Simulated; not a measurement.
# B_C in C (Fd-3m), charge −1

Aim: the structure, spin and electronic states of B_C in C (Fd-3m) with charge −1. The model is a cell of 128 host atoms with 1 C taken out and 1 B put in.

Program: an electronic-structure code. Level of theory: plane-wave PAW DFT, PBEsol; relaxation and single points of a defect supercell at fixed charge in a uniform background. Results are calculated unless marked as measured.

## (1) Set-up

The cell holds 128 atoms: 127 C and 1 B. Its edges and angles: a = 10.052 Å, b = 10.052 Å, c = 10.052 Å, α = 60.0°, β = 60.0°, γ = 60.0°. It derives from C (space group Fd-3m). Nearest the centre at fractional (0.500, 0.500, 0.500): B85 at 0.00 Å, C86 at 1.54 Å, C54 at 1.54 Å, C78 at 1.54 Å, C84 at 1.54 Å, C53 at 2.51 Å, C55 at 2.51 Å, C83 at 2.51 Å. The cell carries charge −1.

Known beforehand: the electronic dielectric constant, 5.87, and the static one, 5.87, from a response run on this crystal (DFPT, PBEsol) at that run's own cell.

The cell's shortest repeat is 10.1 Å.

## (2) Relaxing the atoms, PBEsol

Each atom starts 0.05 Å or so off its site in a random direction: a symmetric start keeps its symmetry, and would miss off-centre moves and Jahn–Teller distortions. Forces are taken at one point at (¼, ¼, ¼). The cell holds 1 electron more than the neutral one, with a uniform background that keeps it neutral on the whole.

Contents of qm1.relax/input.yaml:

```yaml
crystal:
  lattice:
    - [0.0, 1.77688093, 1.77688093]
    - [1.77688093, 0.0, 1.77688093]
    - [1.77688093, 1.77688093, 0.0]
  atoms:
    - { symbol: C, position: [0.0, 0.0, 0.0] }
    - { symbol: C, position: [0.25, 0.25, 0.25] }
  supercell: [4, 4, 4]
  defects: [{ substitution: { at: 84, symbol: B } }]
total_charge: -1
basis:
  ecutwfc: 420
  xc_grid: 2
hamiltonian:
  xc: pbesol
  pseudopotentials: { kind: paw, paw: { folder: soft_1 }, xc_functional: pbe }
kpoints:
  mp_grid: { grid: [1, 1, 1], shift: [0.25, 0.25, 0.25] }
scf:
  occupations: { method: fixed }
  max_iter: 60
output:
  forces: true
  charged_corrections: { epsilon: 5.87, static_epsilon: 5.87 }
relax:
  f_tol: 0.02
  max_steps: 80
  random_displacement: { amplitude: 0.05, seed: 2410 }
checkpoint:
  write: "../qm1.relax.run"
  compress: false
  write_wavefunctions: true
  write_every: 100000
```

Started as:

```console
$ dft run input.yaml --threads 4 --pin off --max-ram 7536MiB --backend cpu --events-out ev --progress --plain --runs-dir out
```

Numbers of over 12 decimals in the logs are rounded to 6 here.

Output:

```text
[... repeated set-up lines and file paths are left out, and long positions are rounded to six places ...]
Engine: dft, aarch64-unknown-linux-gnu
Pseudopotentials: kind: paw
Pseudopotential: C, paw, valence charge 4, recommended cutoff 420 eV (normal), soft_1/C.paw
Pseudopotential: B, paw, valence charge 3, recommended cutoff 420 eV (normal), soft_1/B.paw
Functional definition: PBEsol
  exchange = pbesol_x
  correlation = pbesol_c
Crystal: 128 atoms, lattice volume = 718.100 Å³
Basis set: ecut = 420 eV, 14163 PW (Γ), exchange–correlation on 144×144×144 points (8 copies of the dense FFT grid, shifted against one another)
Bands: 384, of which v1, the nominal top of the filled ones, is band 256 counted from 1 (255 counted from 0)
Symmetry: 1 space group operations
k-points: 1
Non-local potential: C, projectors of the file, l = 0: 2, l = 1: 2, l = 2: 1
Non-local potential: B, projectors of the file, l = 0: 2, l = 1: 2, l = 2: 1
PAW form: soft (Blöchl's): semilocal exchange-correlation on the pseudo side does not see the compensation charge
PAW frozen core: C, regenerated for the run's functional, and the local potential with it (the file was generated under x = pbe(κ = 0.804, μ = 0.219515), c = pbe(β = 0.066725))
PAW frozen core: B, regenerated for the run's functional, and the local potential with it (the file was generated under x = pbe(κ = 0.804, μ = 0.219515), c = pbe(β = 0.066725))
PAW one-centre angular grid: C, 110 points (default); XC on 64 Gauss nodes
PAW one-centre angular grid: B, 110 points (default); XC on 64 Gauss nodes
Initial density: superposition of atomic densities (chi_scale 0.1, normalization cell, long waves kept (reshape's long-wave potential 0.12 eV rms))
Initial wavefunctions: pseudopotential atomic-orbital guess
Functional: x = pbesol(κ = 0.804, μ = 0.123457), c = pbesol(β = 0.046)
SCF iter   1: F=—  HF=-31493.827680 eV  |F-HF|=—  |Δ(HF+E_count)|=         —  Δρ=1.42e-1  dr2=1.07e2  ethr=3.10e-3  ⟨swp⟩=4.0  Hψ=1304  notcnv=0  defer=120
preconditioner: auto → Resta (q_TF=auto, 2.579 Å⁻¹)  ε∞=4.3  [insulator: Δε(μ)=4.799 eV  Ē_g=17.239 eV  n_scr=180 (ndim 8)  ℏωp=31.4 eV  f_vac=0.000  ε∞_Penn≈4.3]
SCF iter   2: F=—  HF=-31464.849688 eV  |F-HF|=—  |Δ(HF+E_count)|=    2.90e1  Δρ=7.67e-2  dr2=3.16e1  ethr=3.10e-3  ⟨swp⟩=2.0  Hψ=657  notcnv=0  defer=121
SCF iter   3: F=—  HF=-31452.780889 eV  |F-HF|=—  |Δ(HF+E_count)|=    1.21e1  Δρ=6.98e-3  dr2=1.91e-1  ethr=3.10e-3  ⟨swp⟩=2.0  Hψ=530  notcnv=0  defer=124
SCF iter   4: F=—  HF=-31452.864173 eV  |F-HF|=—  |Δ(HF+E_count)|=   8.33e-2  Δρ=2.34e-3  dr2=2.45e-2  ethr=3.74e-5  ⟨swp⟩=2.0  Hψ=596  notcnv=0  defer=126
SCF iter   5: F=—  HF=-31452.873922 eV  |F-HF|=—  |Δ(HF+E_count)|=   9.75e-3  Δρ=3.97e-4  dr2=7.24e-4  ethr=4.79e-6  ⟨swp⟩=2.0  Hψ=513  notcnv=0  defer=126
SCF iter   6: F=—  HF=-31452.873549 eV  |F-HF|=—  |Δ(HF+E_count)|=   3.73e-4  Δρ=1.06e-4  dr2=5.02e-5  ethr=1.41e-7  ⟨swp⟩=2.0  Hψ=521  notcnv=0  defer=125
SCF iter   7: F=-31452.873560 eV  HF=-31452.873560 eV  |F-HF|=2.68e-8  |Δ(HF+E_count)|=   1.09e-5  Δρ=2.03e-5  dr2=1.59e-6  ethr=1.95e-9  ⟨swp⟩=4.0  Hψ=943  notcnv=0
SCF 1 converged in 7 iterations: F = -31452.873560 eV  dr2 = 1.59e-6
  greatest PAW one-centre occupation: 0.658 electrons in one spin orbital (limit 2), on the C atom at site 77 (counted from 0), in its partial waves of l = 0
relax step   1: F+E_penalty+E_count = -31452.87355989 eV  Δ(F+E_penalty+E_count) = +0.000e0 eV  max|allowed force component| = 3.568e0 eV/Å  Δτ_max = 0.0000 Å  (7 SCF iters, dr2 threshold 1.00e-5 eV, accepted)
[... the SCF cycles and remarks between the steps are left out from here to the last step ...]
relax step   2: F+E_penalty+E_count = -31459.06882132 eV  Δ(F+E_penalty+E_count) = -6.195e0 eV  max|allowed force component| = 1.894e0 eV/Å  Δτ_max = 0.0720 Å  (5 SCF iters, dr2 threshold 1.00e-4 eV, accepted)
relax step   3: F+E_penalty+E_count = -31460.60192314 eV  Δ(F+E_penalty+E_count) = -1.533e0 eV  max|allowed force component| = 6.979e-2 eV/Å  Δτ_max = 0.0437 Å  (5 SCF iters, dr2 threshold 1.00e-4 eV, accepted)
relax step   4: F+E_penalty+E_count = -31460.60045261 eV  Δ(F+E_penalty+E_count) = +1.471e-3 eV  max|allowed force component| = 1.774e-1 eV/Å  Δτ_max = 0.0084 Å  (5 SCF iters, rejected (line search))
SCF iter   1: F=—  HF=-31460.605196 eV  |F-HF|=—  |Δ(HF+E_count)|=         —  Δρ=5.71e-4  dr2=1.44e-3  ethr=2.57e-6  ⟨swp⟩=5.0  Hψ=726  notcnv=0  defer=126
SCF iter   2: F=—  HF=-31460.604817 eV  |F-HF|=—  |Δ(HF+E_count)|=   3.79e-4  Δρ=2.87e-4  dr2=3.13e-4  ethr=2.81e-7  ⟨swp⟩=2.0  Hψ=406  notcnv=0  defer=126
SCF iter   3: F=—  HF=-31460.604688 eV  |F-HF|=—  |Δ(HF+E_count)|=   1.29e-4  Δρ=3.99e-5  dr2=7.72e-6  ethr=6.12e-8  ⟨swp⟩=2.0  Hψ=451  notcnv=0  defer=119
SCF iter   4: F=—  HF=-31460.604006 eV  |F-HF|=—  |Δ(HF+E_count)|=   6.82e-4  Δρ=8.50e-6  dr2=3.12e-7  ethr=1.51e-9  ⟨swp⟩=2.0  Hψ=514  notcnv=0  defer=119
SCF iter   5: F=-31460.604006 eV  HF=-31460.604006 eV  |F-HF|=4.99e-9  |Δ(HF+E_count)|=   8.19e-9  Δρ=1.86e-6  dr2=1.96e-8  ethr=1.95e-11  ⟨swp⟩=4.0  Hψ=952  notcnv=0
SCF 5 converged in 5 iterations: F = -31460.604006 eV  dr2 = 1.96e-8
relax step   5: F+E_penalty+E_count = -31460.60400621 eV  Δ(F+E_penalty+E_count) = -2.083e-3 eV  max|allowed force component| = 9.208e-3 eV/Å  Δτ_max = 0.0023 Å  (5 SCF iters, accepted)
NSCF: frozen V_eff on 1 k-points
the band table was solved once a step of the walk had ended and its energy, with any forces and stress, was formed, with the checks that follow a solve (1856 applications of the Hamiltonian). They found nothing against the state; [...]
SCF converged after 5 iterations
Free energy (F): -31460.604006 eV
Harris-Foulkes:  -31460.604006 eV  (|F-HF|=4.99e-9)
Internal energy: -31460.604006 eV  (E = F + TS)
E sigma→0 (E₀):  -31460.604006 eV
Fermi energy:    13.479763 eV
--- Per-component energies (eV) ---
  E_band       = 2294.339190
  E_kinetic    = 11534.621767
  E_local      = -6973.223688  (includes V_loc(G=0)·N_el)
  E_nonlocal   = 2928.159922
  E_hartree    = 1666.136454
  E_xc         = -6076.588290
  E_vxc        = -7527.476782  (∫ρ·V_xc dr)
  E_paw        = -12281.682785  (= ΣΔE_a)
  E_vpaw       = -1000.017410  (= ΣTr[D̂ρ^β])
  E_aug_tail   = 0.002618  (compensation charges beyond the density's cutoff)
  E_ewald      = -22260.724477
  E_core_change = 2.694473  (= ΣΔE_core)
  E_smearing   = -0.000000  (= −TS)
  E_closure    = -0.000000  (closes the sum)
  E_deformation_potential = -21.827096  (in the stress; not in F)
  Σ components = -31460.604006   (vs F -31460.604006, Δ=0.00e0)
--- Forces (eV/Å), atoms counted from 1 ---
  atom   1  C     -0.00175573    -0.00434754    -0.00177736
  atom   2  C      0.00040272    -0.00037793     0.00057671
  [... 50 atoms left out ...]
  atom  53  C     -0.00105712     0.00290777     0.00355833
  atom  54  C     -0.00038963    -0.00243714    -0.00405823
  atom  55  C      0.00920807     0.00222380    -0.00202132
  [... 5 atoms left out ...]
  atom  61  C      0.00394179     0.00335560     0.00355981
  [... 16 atoms left out ...]
  atom  78  C     -0.00639054    -0.00207692    -0.00507536
  atom  79  C      0.00117944     0.00628856     0.00029592
  [... 4 atoms left out ...]
  atom  84  C     -0.00157089    -0.00230350    -0.00059280
  atom  85  B      0.00797576    -0.00082920     0.00500793
  atom  86  C      0.00137309    -0.00513127    -0.00426922
  atom  87  C      0.00398721     0.00153163     0.00679956
  [... 41 atoms left out ...]
  max |Σ_I F_I| component: 1.68e-5 eV/Å
--- Charged-cell corrections in eV (Makov–Payne, q = -1.000 e, ε = 5.870) ---
  F (periodic)     = -31460.604006  (uncorrected; the corrections below are reported, never added to it)
  E_corr1          = +0.395605  (monopole, q²α_M/2εL)
  F Makov-Payne    = -31460.208401  (F + E_corr1; no measured alignment; for a localised charge, not one spread in a band: unchecked)
  no potential alignment in this run, which stands beside a crystal: run the host's input off dft write-host-input, and read the two finished runs by dft place-levels (neither reads a slab, a wire or a sheet, whose cell leaves a vacuum)
--- Band table (eV) ---
  k-point 0: bands = ["-8.0819", "-7.2139", "-6.6597", "-6.6596", [... 376 left out ...] "24.4679", "24.4768", "24.4942", "24.5032"]
--- Relaxed structure (5 steps of the walk, 4 accepted, 0 SCFs on fresh bases) ---
  F+E_penalty+E_count = -31460.60400621 eV   max|allowed force component| = 9.208e-3 eV/Å
  atoms:
    - { symbol: C, position: [7.992874072127488e-5, 7.442409605910951e-5, 2.735192128318589e-5] }
    - { symbol: C, position: [0.062662, 0.062661, 0.062615] }
    [... 50 atoms left out ...]
    - { symbol: C, position: [0.248848, 0.500782, 0.500706] }
    - { symbol: C, position: [0.307920, 0.564284, 0.564199] }
    - { symbol: C, position: [0.248789, 0.500731, 0.749955] }
    [... 5 atoms left out ...]
    - { symbol: C, position: [0.248768, 0.750054, 0.500680] }
    [... 16 atoms left out ...]
    - { symbol: C, position: [0.564263, 0.307926, 0.564216] }
    - { symbol: C, position: [0.500724, 0.248795, 0.749975] }
    [... 4 atoms left out ...]
    - { symbol: C, position: [0.564270, 0.564279, 0.307861] }
    - { symbol: B, position: [0.500017, 0.499996, 0.499946] }
    - { symbol: C, position: [0.564189, 0.564165, 0.564121] }
    - { symbol: C, position: [0.500711, 0.500708, 0.749880] }
    [... 41 atoms left out ...]
```

The job ended after 75 s (4 threads of Arm Neoverse V1, shared host; peak memory 1.9 GiB).

The steps of the relaxation:

```csv
step,energy less that of the first step (eV),largest force component (eV/Å)
1,0.0000,3.5675
2,-6.1953,1.8940
3,-7.7284,0.0698
4,-7.7269,0.1774
5,-7.7304,0.0092
```

Relaxation step 4 was tried and not accepted.

The atoms that moved most (Å, from the sites as typed, ahead of the random displacement, the mean shift of all atoms taken out):

```csv
atom,dx,dy,dz,length
C86,0.022,0.022,0.022,0.039
C78,-0.022,0.024,-0.022,0.039
C84,-0.022,-0.021,0.024,0.039
C54,0.024,-0.022,-0.021,0.038
C115,-0.005,-0.010,0.004,0.012
C79,-0.010,0.004,-0.005,0.012
C61,0.004,-0.005,-0.010,0.012
C109,-0.005,0.004,-0.010,0.012
```

The largest force component ends at 0.0092 eV/Å, within the tolerance of 0.02 eV/Å. The energy fell by 7.73 eV, counted from the randomly displaced start.

Neighbours of B85 at the end:

```csv
atom,distance (Å)
C78,1.576
C84,1.576
C54,1.577
C86,1.580
C83,2.517
C77,2.517
C53,2.517
C109,2.519
C79,2.519
C55,2.519
C115,2.519
C117,2.519
C87,2.519
C93,2.519
C91,2.519
C61,2.519
```

(Part 1 of 2 ends here.)

[Logs are printed without paths, hosts, clocks, repeated set-up lines and the standing remarks that a program may print on its own settings, such as how far it seeks lower states.]

[Hosts, paths, dates, database ids (printed as entryN), source tags and the programs' standing remarks are cut or masked in the printed files.]

[A defect's name tells the site on which it was built; relaxed atoms can leave that site.]

[For some hosts the program warned that the k-mesh of the response run may be too coarse for force constants and the static dielectric constant; such warnings are not shown here.]
